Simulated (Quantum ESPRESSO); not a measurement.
# Angle-resolved view of monolayer BaBiClO2, part 5 of 12

Aim: the bands that angle-resolved photoemission would see on monolayer BaBiClO2, and the vacuum level.

Quantum ESPRESSO 7.5; DFT, PBEsol, plane waves, norm-conserving PseudoDojo pseudopotentials, scalar-relativistic (the session's first sound run).

So far. Step 2 (The crystal that the slab is cut from): The run ends at a pressure of -3.40 GPa, with forces up to 0.38 eV/Å.

## 6. Projected DOS and spectra (continued)

Maxima picked by a test of local sharpness, so broad peaks and shoulders can be missing; peaks within 0.45 eV of a curve's cut are left out. Valence peaks, by row:

```
photon energy (eV)  binding energy (eV)  height (% of the maximum within 13 eV)  main shell  its share (%)
              21.2                3.809                                   22.44        O 2p          78.37
              21.2                3.009                                   17.05        O 2p          70.92
              21.2                1.609                                     100       Cl 3p          75.71
              21.2               0.3594                                   50.35        O 2p          84.51
               150                21.91                                   41.62       Bi 5d          95.82
               150                16.21                                   22.61        O 2s          94.83
               150                13.46                                   27.02       Cl 3s           94.1
               150                10.06                                   32.73       Ba 5p          74.74
               150                3.809                                    18.6        O 2p           89.5
               150                3.009                                   15.18        O 2p           75.4
               150                1.609                                     100       Cl 3p          77.53
               150               0.4094                                    47.2        O 2p          85.04
               400                21.91                                   102.4       Bi 5d          97.61
               400                16.21                                   34.09        O 2s          92.25
               400                13.46                                   44.36       Cl 3s          92.76
               400                10.06                                   81.47       Ba 5p          87.95
               400                3.809                                   12.14        O 2p          71.81
               400                3.009                                   11.11        O 2p          53.95
               400                1.609                                     100       Cl 3p          87.13
               400               0.4094                                   29.99        O 2p           70.1
              1487                21.91                                   298.4       Bi 5d          99.55
              1487                16.21                                   18.92        O 2s          72.86
              1487                13.46                                   32.33       Cl 3s          89.18
              1487                10.06                                     100       Ba 5p          93.58
              1487                3.759                                   5.261       Bi 6p          52.62
              1487                3.009                                   4.241       Bi 6p           38.4
              1487                1.659                                   27.28       Cl 3p          87.55
              1487               0.3594                                   7.566        O 2p          34.47
              9252                21.91                                   219.8       Bi 5d           99.5
              9252                16.31                                   9.675        O 2s          42.22
              9252                13.46                                   20.34       Cl 3s          84.49
              9252                10.06                                     100       Ba 5p          92.13
              9252                3.759                                    7.24       Bi 6p          81.26
              9252                3.059                                   4.693       Bi 6p          74.43
              9252               0.3594                                     6.6       Bi 6s          57.02
```

The intensity has structure finer than the step of the table below, so its rows give means over 1 eV, whole bins alone (the curve runs from -25.3 to 1.42 eV). Peaks (eV: height): Cl K-beta -1.7: 99.8; Cl K-beta, E along x -1.7: 105; Cl K-beta, E along y -1.7: 105; Cl K-beta, E along z -1.4: 98.4; Cl L2,3 -13.5: 99.6.

Shapes are the site's partial DOS without matrix elements, which overweights lines from ligand s bands. Intensity against emission energy less the core level's binding energy, zero at the valence-band maximum; means over each step; 7 of 9 lines; values in % of the unpolarised maximum:

```
emission energy less the core level's binding energy (eV)  Cl K-beta  Cl K-beta, E along x  Cl K-beta, E along y  Cl K-beta, E along z  Cl L2,3     O K  O K, E along x
                                                      -24      0.109                 0.131                 0.131                0.0644   0.0976   0.137           0.136
                                                      -23     0.0694                0.0764                0.0764                0.0555    0.106   0.182           0.201
                                                      -22     0.0647                0.0677                0.0677                0.0587    0.131   0.575           0.676
                                                      -21     0.0667                0.0690                0.0690                0.0622    0.166   0.231           0.277
                                                      -20     0.0724                0.0745                0.0745                0.0682    0.220  0.0870          0.0985
                                                      -19     0.0812                0.0832                0.0832                0.0773    0.308  0.0762          0.0849
                                                      -18     0.0953                0.0968                0.0968                0.0925    0.468   0.118           0.132
                                                      -17      0.120                 0.119                 0.119                 0.121    0.805   0.329           0.414
                                                      -16      0.136                 0.137                 0.137                 0.133     1.57   0.285           0.378
                                                      -15      0.153                 0.156                 0.156                 0.149     4.64   0.154           0.181
                                                      -14      0.207                 0.198                 0.198                 0.225     45.3   0.176           0.181
                                                      -13      0.263                 0.262                 0.262                 0.264     51.7   0.236           0.245
                                                      -12      0.359                 0.407                 0.407                 0.264     5.33   0.379           0.419
                                                      -11      0.928                  1.17                  1.17                 0.442     2.54    1.95            2.19
                                                      -10       1.70                  2.12                  2.12                 0.861     6.20    6.56            7.22
                                                       -9      0.826                 0.905                 0.905                 0.669     1.42    4.77            6.32
                                                       -8      0.678                 0.709                 0.709                 0.616    0.469    2.36            2.73
                                                       -7      0.828                 0.852                 0.852                 0.780    0.281   0.800           0.829
                                                       -6       1.23                  1.26                  1.26                  1.17    0.197   0.920           1.000
                                                       -5       2.17                  2.21                  2.21                  2.11    0.151    3.02            3.58
                                                       -4       5.30                  5.30                  5.30                  5.31    0.160    30.3            37.0
                                                       -3       19.4                  21.0                  21.0                  16.4    0.181    33.5            29.8
                                                       -2       79.1                  84.7                  84.7                  68.0    0.486    57.1            49.1
                                                       -1       58.1                  51.3                  51.3                  71.7    0.187    96.1            95.7
                                                        0       12.9                  11.5                  11.5                  15.8   0.0894    48.6            43.9
```

Recipe: projected DOS times atomic cross section and asymmetry factor (unpolarised light, 54.7° from the beam), occupied states only, a Lorentzian width of 0.05 eV growing by 0.03 eV per eV of binding energy, and a resolution of 0.2 eV. Each atom is damped by exp[−depth/(λ cos θ)], θ = 30° from the normal, λ from the universal curve. Curves are cut 10 eV under the photon energy, above any shell that the free atom's threshold puts out of reach, or at the lower edge of the window: 9 eV at 21.2 eV, 25.3 eV at 150 eV, 25.3 eV at 400 eV, 25.3 eV at 1486.7 eV and 25.3 eV at 9251.7 eV. A star in tables and legends marks shells that hold the states left over by the projection (0.9 % of the filled ones), a stand-in for orbitals that the files don't project on. Matrix elements of the solid and inelastic losses aren't modelled, nor non-dipole terms, which matter above 3 keV.

Share of each shell in the spectrum's area (%), by photon energy:

```
shell  21.2 eV  150 eV  400 eV  1486.7 eV  9251.7 eV
Cl 3s      0.0     7.1     8.2        4.7        3.5
Cl 3p     42.5    24.3    19.4        4.3        0.6
Ba 5s      0.0     2.5     4.1        3.8        8.3
Ba 5p      0.0     6.4    13.4       14.3       17.8
 O 2s      0.0    15.3    16.0        5.7        2.2
 O 2p     52.7    28.7    10.7        1.1        0.1
Bi 5d      0.0    14.6    26.1       63.2       59.0
Bi 6s      0.7     0.5     1.2        1.6        5.2
Bi 6p      4.0     0.4     0.7        1.1        3.0
```

Measured cost of this study's runs, whether or not they are used above (PBEsol, BaBiClO2, 5 atoms, k-mesh 6×6×1, cutoff 1142.9 eV), all on 8 MPI ranks of Arm Neoverse V1, shared host:

| program | run | wall time |
| --- | --- | --- |
| Quantum ESPRESSO's pw.x | SCF | 1.8 min |
| Quantum ESPRESSO's projwfc.x | projections | 1.3 s |

Each time is that of one step. Some steps read the files of earlier runs, which need not all be listed here.

(Part 5 of 12 ends here.)

[Logs are printed without paths, hosts, clocks, repeated set-up lines and the standing remarks that a program may print on its own settings, such as how far it seeks lower states.]

[Hosts, paths, dates, database ids (printed as entryN), source tags and the programs' standing remarks are cut or masked in the printed files.]

[Maps of the electrostatic potential energy from the unnamed code leave out the sawtooth potential of an applied field or a dipole correction, so their vacuum need not be flat; work functions include it.]
